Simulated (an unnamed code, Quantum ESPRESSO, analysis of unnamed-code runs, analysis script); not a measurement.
**Br_i in KBr (Fm-3m): levels and formation energies (Quantum ESPRESSO)**

At which Fermi levels does Br_i in KBr (Fm-3m) change its charge? Model: a cell of 54 host atoms with 1 Br put in.

Program: Quantum ESPRESSO 7.5. Level of theory: Quantum ESPRESSO plane-wave DFT, LDA, GBRV 1.5 LDA potentials. Results are calculated unless marked as measured.

## (1) Set-up

The cell holds 55 atoms: 27 K and 28 Br. Cell: a = 13.515 Å, b = 13.515 Å, c = 13.515 Å, α = 60.0°, β = 60.0°, γ = 60.0°. It derives from KBr (space group Fm-3m). Nearest the centre at fractional (0.083, 0.750, 0.750): Br55 at 0.00 Å, K17 at 2.76 Å, Br54 at 2.76 Å, Br16 at 2.76 Å, Br12 at 2.76 Å, K13 at 2.76 Å, K5 at 2.76 Å, K35 at 2.76 Å.

Structure file:

```xyz
55
Lattice="0.0000 9.5569 9.5569 9.5569 0.0000 9.5569 9.5569 9.5569 0.0000" Properties=species:S:1:pos:R:3 pbc="T T T"
K     0.0000    0.0000    0.0000
Br    3.1856    3.1856    3.1856
K     3.1856    3.1856    0.0000
Br    6.3712    6.3712    3.1856
K     6.3712    6.3712    0.0000
Br    9.5569    9.5569    3.1856
K     3.1856    0.0000    3.1856
Br    6.3712    3.1856    6.3712
K     6.3712    3.1856    3.1856
Br    9.5569    6.3712    6.3712
K     9.5569    6.3712    3.1856
Br   12.7425    9.5569    6.3712
K     6.3712    0.0000    6.3712
Br    9.5569    3.1856    9.5569
K     9.5569    3.1856    6.3712
Br   12.7425    6.3712    9.5569
K    12.7425    6.3712    6.3712
Br   15.9281    9.5569    9.5569
K     0.0000    3.1856    3.1856
Br    3.1856    6.3712    6.3712
K     3.1856    6.3712    3.1856
Br    6.3712    9.5569    6.3712
K     6.3712    9.5569    3.1856
Br    9.5569   12.7425    6.3712
K     3.1856    3.1856    6.3712
Br    6.3712    6.3712    9.5569
K     6.3712    6.3712    6.3712
Br    9.5569    9.5569    9.5569
K     9.5569    9.5569    6.3712
Br   12.7425   12.7425    9.5569
K     6.3712    3.1856    9.5569
Br    9.5569    6.3712   12.7425
K     9.5569    6.3712    9.5569
Br   12.7425    9.5569   12.7425
K    12.7425    9.5569    9.5569
Br   15.9281   12.7425   12.7425
K     0.0000    6.3712    6.3712
Br    3.1856    9.5569    9.5569
K     3.1856    9.5569    6.3712
Br    6.3712   12.7425    9.5569
K     6.3712   12.7425    6.3712
Br    9.5569   15.9281    9.5569
K     3.1856    6.3712    9.5569
Br    6.3712    9.5569   12.7425
K     6.3712    9.5569    9.5569
Br    9.5569   12.7425   12.7425
K     9.5569   12.7425    9.5569
Br   12.7425   15.9281   12.7425
K     6.3712    6.3712   12.7425
Br    9.5569    9.5569   15.9281
K     9.5569    9.5569   12.7425
Br   12.7425   12.7425   15.9281
K    12.7425   12.7425   12.7425
Br   15.9281   15.9281   15.9281
Br   14.3353    7.9640    7.9640
```

Known beforehand: the electronic dielectric constant, 2.73, and the static one, 4.66, computed on the host (DFPT, PBEsol, on the LDA cell (unnamed code)), and a cell off the functional's own equilibrium shifts the ionic part.

The cell's shortest repeat is 13.5 Å.

## (2) Quantum ESPRESSO: the charge states

Each charge needs its own total energy at its own relaxed structure. Quantum ESPRESSO starts from the structures that the unnamed code relaxed in the same cell. A uniform background keeps charged cells neutral.

Method: Quantum ESPRESSO plane-wave DFT, LDA, GBRV 1.5 LDA potentials. One state in full; the table below says how the others differ.

File pw.in:

```
&CONTROL
  calculation = 'relax'
  prefix = 'pwscf'
  outdir = './tmp'
  pseudo_dir = './pseudo'
  tprnfor = .true.
  disk_io = 'low'
  nstep = 70
  forc_conv_thr = 0.00078
  etot_conv_thr = 0.0001
/
&SYSTEM
  ibrav = 0
  nat = 55
  ntyp = 2
  ecutwfc = 40
  ecutrho = 324
  nbnd = 224
  occupations = 'fixed'
  tot_charge = -1
  nosym = .true.
/
&ELECTRONS
  conv_thr = 6d-08
  electron_maxstep = 100
  mixing_beta = 0.5
/
&IONS
  ion_dynamics = 'bfgs'
/
ATOMIC_SPECIES
K     39.0983 k_lda_v1.4.uspp.F.UPF
Br    79.9040 br_lda_v1.4.uspp.F.UPF
CELL_PARAMETERS angstrom
   0.0000000000    9.5568502638    9.5568502638
   9.5568502638    0.0000000000    9.5568502638
   9.5568502638    9.5568502638    0.0000000000
ATOMIC_POSITIONS crystal
K     -0.0039625353    0.0041807317    0.0049722524
Br     0.1653658489    0.1674020583    0.1680864579
[... 1 atom line left out ...]
Br     0.1680429983    0.1700414841    0.4976782394
K     -0.0040527668    0.0112717788    0.6632044487
[... 6 atom lines left out ...]
Br     0.1830872326    0.4501440395    0.8501536045
K     -0.0037795577    0.6626074210    0.0113999600
[... 2 atom lines left out ...]
Br     0.1833038987    0.8495132931    0.4503360022
K     -0.0040187262    0.6623896494    0.6632966285
Br     0.1832152561    0.8494774203    0.8502491437
[... 15 atom lines left out ...]
Br     0.5034370429    0.8345227767    0.4977209935
K      0.3440177116    0.6627314069    0.6633488614
[... 4 atom lines left out ...]
Br     0.8304991426    0.1699081415    0.4977175541
[... 13 atom lines left out ...]
Br     0.7829251826    0.8496334602    0.8505070411
Br     0.0826620901    0.7500921332    0.7501045892
K_POINTS crystal
1
0.25 0.25 0.25 1.0
```

File pp_potential.in:

```
&INPUTPP
  prefix = 'pwscf'
  outdir = './tmp'
  filplot = 'potential.dat'
  plot_num = 11
/
&PLOT
  nfile = 1
  filepp(1) = 'potential.dat'
  iflag = 3
  output_format = 6
  fileout = 'potential.cube'
/
```

Run with:

```console
$ OMP_NUM_THREADS=1 mpirun -n 2 pw.x -in pw.in > pw.out
$ OMP_NUM_THREADS=1 mpirun -n 2 pp.x -in pp_potential.in > pp_potential.out
```

What it wrote:

```text
[shortened: banners, details of potentials and solvers, and blank lines are left out]
     bravais-lattice index     =            0
     lattice parameter (alat)  =      25.5405  a.u.
     unit-cell volume          =   11780.6958 (a.u.)^3
     number of atoms/cell      =           55
     number of atomic types    =            2
     number of electrons       =       440.00
     number of Kohn-Sham states=          224
     kinetic-energy cutoff     =      40.0000  Ry
     charge density cutoff     =     324.0000  Ry
     scf convergence threshold =      6.0E-08
     mixing beta               =       0.5000
     number of iterations used =            8  plain     mixing
     energy convergence thresh.=      1.0E-04
     force convergence thresh. =      7.8E-04
     Exchange-correlation=  SLA  PZ   NOGX NOGC
                           (   1   1   0   0   0   0   0)
     nstep                     =           70
     crystal axes: (cart. coord. in units of alat)
               a(1) = (   0.000000   0.707107   0.707107 )
               a(2) = (   0.707107   0.000000   0.707107 )
               a(3) = (   0.707107   0.707107   0.000000 )
     PseudoPot. # 1 for K  read from file:
     k_lda_v1.4.uspp.F.UPF
     Pseudo is Ultrasoft + core correction, Zval =  9.0
[...]
PseudoPot. # 2 for Br read from file:
     br_lda_v1.4.uspp.F.UPF
     Pseudo is Ultrasoft + core correction, Zval =  7.0
[...]
atomic species   valence    mass     pseudopotential
     K                 9.00    39.09830     K ( 1.00)
     Br                7.00    79.90400     Br( 1.00)
     No symmetry found
     site n.     atom                  positions (alat units)
         1        K      tau(   1) = (   0.0064721   0.0007140   0.0001543  )
[...]
number of k points=     1
                       cart. coord. in units 2pi/alat
        k(    1) = (   0.1767767   0.1767767   0.1767767), wk =   2.0000000
     Dense  grid:  1160435 G-vectors     FFT dimensions: ( 150, 150, 150)
     Smooth grid:   402125 G-vectors     FFT dimensions: ( 108, 108, 108)
     starting charge     425.4242, renormalised to     440.0000
     Self-consistent Calculation
     iteration #  1     ecut=    40.00 Ry     beta= 0.50
     total energy              =   -2847.77685899 Ry
     estimated scf accuracy    <       2.38656319 Ry
     iteration #  2     ecut=    40.00 Ry     beta= 0.50
[...]
total energy              =   -2848.26665660 Ry
     estimated scf accuracy    <       0.00000010 Ry
     iteration # 15     ecut=    40.00 Ry     beta= 0.50
[...]
k = 0.1768 0.1768 0.1768 ( 50307 PWs)   bands (ev):
   -25.7039 -25.7006 -25.7001 -25.6999 -25.6981 -25.6976 -25.6656 -25.6624
[...]
highest occupied, lowest unoccupied level (ev):     3.1429    6.2572
!    total energy              =   -2848.26665663 Ry
     estimated scf accuracy    <       0.00000001 Ry
[...]
convergence has been achieved in  15 iterations
     Forces acting on atoms (cartesian axes, Ry/au):
     atom    1 type  1   force =    -0.00001442   -0.00001601    0.00000100
[...]
Total force =     0.000327     Total SCF correction =     0.000102
[...]
bfgs converged in   1 scf cycles and   0 bfgs steps
[...]
End of BFGS Geometry Optimization
     Final energy             =   -2848.2666566344 Ry
[...]
ATOMIC_POSITIONS (crystal)
K               -0.0039625353        0.0041807317        0.0049722524
[...]
JOB DONE.
```

Elapsed: 18 min, on 2 MPI ranks of Arm Neoverse V1, shared host; peak memory 6 GiB.

The runs, on 2 MPI ranks of Arm Neoverse V1, shared host:

| charge | moment held (μB) | k-points | occupations | outcome | force calls | largest force component (eV/Å) | time |
| --- | --- | --- | --- | --- | --- | --- | --- |
| −1 | no spin | one point at (¼, ¼, ¼) | fixed | converged | 1 | 0.0019 | 18 min |
| 0 | 1 | one point at (¼, ¼, ¼) | fixed | converged | 1 | 0.016 | 27 min |
| +1 | no spin | one point at (¼, ¼, ¼) | 0.01 eV wide | converged | 4 | 0.013 | 36 min |

## (3) Corrections and levels

A charged cell interacts with its periodic copies and the background. The energy of a point charge, screened by the host's static dielectric constant, removes the leading part. The potential at far atoms (Gaussian weight of 0.7 Å), less the host's and less the model's, gives a shift, which enters times the charge.

The host is the defect-free supercell at the same k-points; band edges come from the unit cell, dense mesh. Chemical potentials: Br (solid Br2 (Cmce)) and K (bcc), in the same program.

Quantum ESPRESSO, by state, in eV:

| charge | moment (μB) | energy over the host, electrons at the valence top | point-charge term | shift at far sites | its spread | correction |
| --- | --- | --- | --- | --- | --- | --- |
| −1 | 0 | -630.189 | 0.371 | 0.131 | 0.100 | 0.239 |
| 0 | 1 | -631.999 | 0.000 | 0.130 | 0.083 | 0.000 |
| +1 | 0 | -633.789 | 0.371 | 0.114 | 0.075 | 0.485 |

Potentials at atomic sites for charge −1, some of the atoms:

| atom | distance from the model charge, at the starting site (Å) | potential less the host's (eV) | point-charge model (eV) |
| --- | --- | --- | --- |
| K35 | 2.877 | 0.326 | 0.364 |
| K17 | 2.888 | 0.323 | 0.360 |
| Br12 | 3.309 | 0.726 | 0.234 |
| Br4 | 5.330 | -0.021 | -0.058 |
| Br30 | 5.332 | -0.018 | -0.059 |
| Br10 | 5.335 | -0.021 | -0.059 |
| Br44 | 5.337 | -0.018 | -0.059 |
| K21 | 5.363 | 0.180 | -0.061 |
| K33 | 5.367 | 0.180 | -0.061 |
| K37 | 5.370 | 0.180 | -0.061 |
| K7 | 5.372 | 0.178 | -0.061 |
| Br2 | 6.934 | 0.171 | -0.103 |
| K9 | 6.935 | -0.032 | -0.103 |
| K51 | 6.936 | -0.031 | -0.103 |
| Br24 | 6.938 | 0.172 | -0.103 |
| K39 | 8.269 | -0.024 | -0.152 |
| K45 | 8.272 | -0.024 | -0.153 |
| Br22 | 8.299 | -0.150 | -0.154 |

Levels between the charges obtained, the lowest state of each, in eV from the valence top:

| level | corrected | uncorrected |
| --- | --- | --- |
| (+1/0) | 1.304 | 1.789 |
| (0/−1) | 2.050 | 1.810 |

Limit set by the element alone; other compounds of these elements are not counted. Chemical potentials from the elements' reference states: Br 0.00 eV, K -3.56 eV. Formation energies (Br-rich), with the Fermi level at the valence top and at the conduction bottom (gap 4.32 eV):

| charge | at valence top (eV) | at conduction bottom (eV) | correction included (eV) |
| --- | --- | --- | --- |
| +1 | 0.15 | 4.47 | 0.48 |
| 0 | 1.45 | 1.45 | 0.00 |
| −1 | 3.50 | -0.82 | 0.24 |

(Fermi level (eV), lowest formation energy (eV)): (0.00, 0.15), (0.39, 0.54), (0.78, 0.93), (1.18, 1.32), (1.57, 1.45), (1.96, 1.45), (2.36, 1.14), (2.75, 0.75), (3.14, 0.36), (3.53, -0.03), (3.93, -0.43), (4.32, -0.82)

Limit set by the element alone; other compounds of these elements are not counted. Chemical potentials from the elements' reference states: K 0.00 eV, Br -3.56 eV. Formation energies (K-rich), with the Fermi level at the valence top and at the conduction bottom (gap 4.32 eV):

| charge | at valence top (eV) | at conduction bottom (eV) | correction included (eV) |
| --- | --- | --- | --- |
| +1 | 3.71 | 8.03 | 0.48 |
| 0 | 5.01 | 5.01 | 0.00 |
| −1 | 7.06 | 2.75 | 0.24 |

```
Fermi level (eV)  lowest formation energy (eV)
            0.00                          3.71
            0.39                          4.10
            0.78                          4.50
            1.18                          4.89
            1.57                          5.01
            1.96                          5.01
            2.36                          4.71
            2.75                          4.32
            3.14                          3.92
            3.53                          3.53
            3.93                          3.14
            4.32                          2.75
```

## (4) What came out

```json
{"gap of the host": "4.32 eV", "level (plus 1/0)": "1.30 eV above the valence top", "level (0/minus 1)": "2.05 eV above the valence top", "formation energy at charge plus 1, Fermi level at the valence top, the exchanged atoms from their elements": "0.15 eV", "formation energy at charge 0, Fermi level at the valence top, the exchanged atoms from their elements": "1.45 eV", "formation energy at charge minus 1, Fermi level at the valence top, the exchanged atoms from their elements": "3.50 eV"}
```

In words: With Quantum ESPRESSO, Br_i has (+1/0) at 1.30 and (0/−1) at 2.05 eV above the valence top, in a gap of 4.32 eV (charges −1 to +1 were run). The largest correction, 0.485 eV at charge +1, is 0.371 eV from the point charge and 0.114 eV from the shift. The largest move off an ideal site is 0.6 Å at charge −1 and 1.7 Å at 0; each charge was relaxed from one start, so a lower structure may have been missed. The added atom ends up to 1.7 Å from its starting site, where the model charge stands; other sites weren't tried, so a charge may sit in a place that isn't its lowest. Under Br-rich conditions the lowest formation energy of the charges run is negative for Fermi levels from 3.50 to 4.32 eV. Keep in mind: one k-point off the zone centre stands for the whole zone; LDA makes the gap too small and tends to spread out bound carriers.

[Logs are printed without paths, hosts, clocks, repeated set-up lines and the standing remarks that a program may print on its own settings, such as how far it seeks lower states.]

[Hosts, paths, dates, database ids (printed as entryN), source tags and the programs' standing remarks are cut or masked in the printed files.]

[Where a table of states has a column of steps, it counts the stored structures, which are thinned; the runs took as many ionic steps or more.]

[For some hosts the program warned that the k-mesh of the response run may be too coarse for force constants and the static dielectric constant; such warnings are not shown here.]
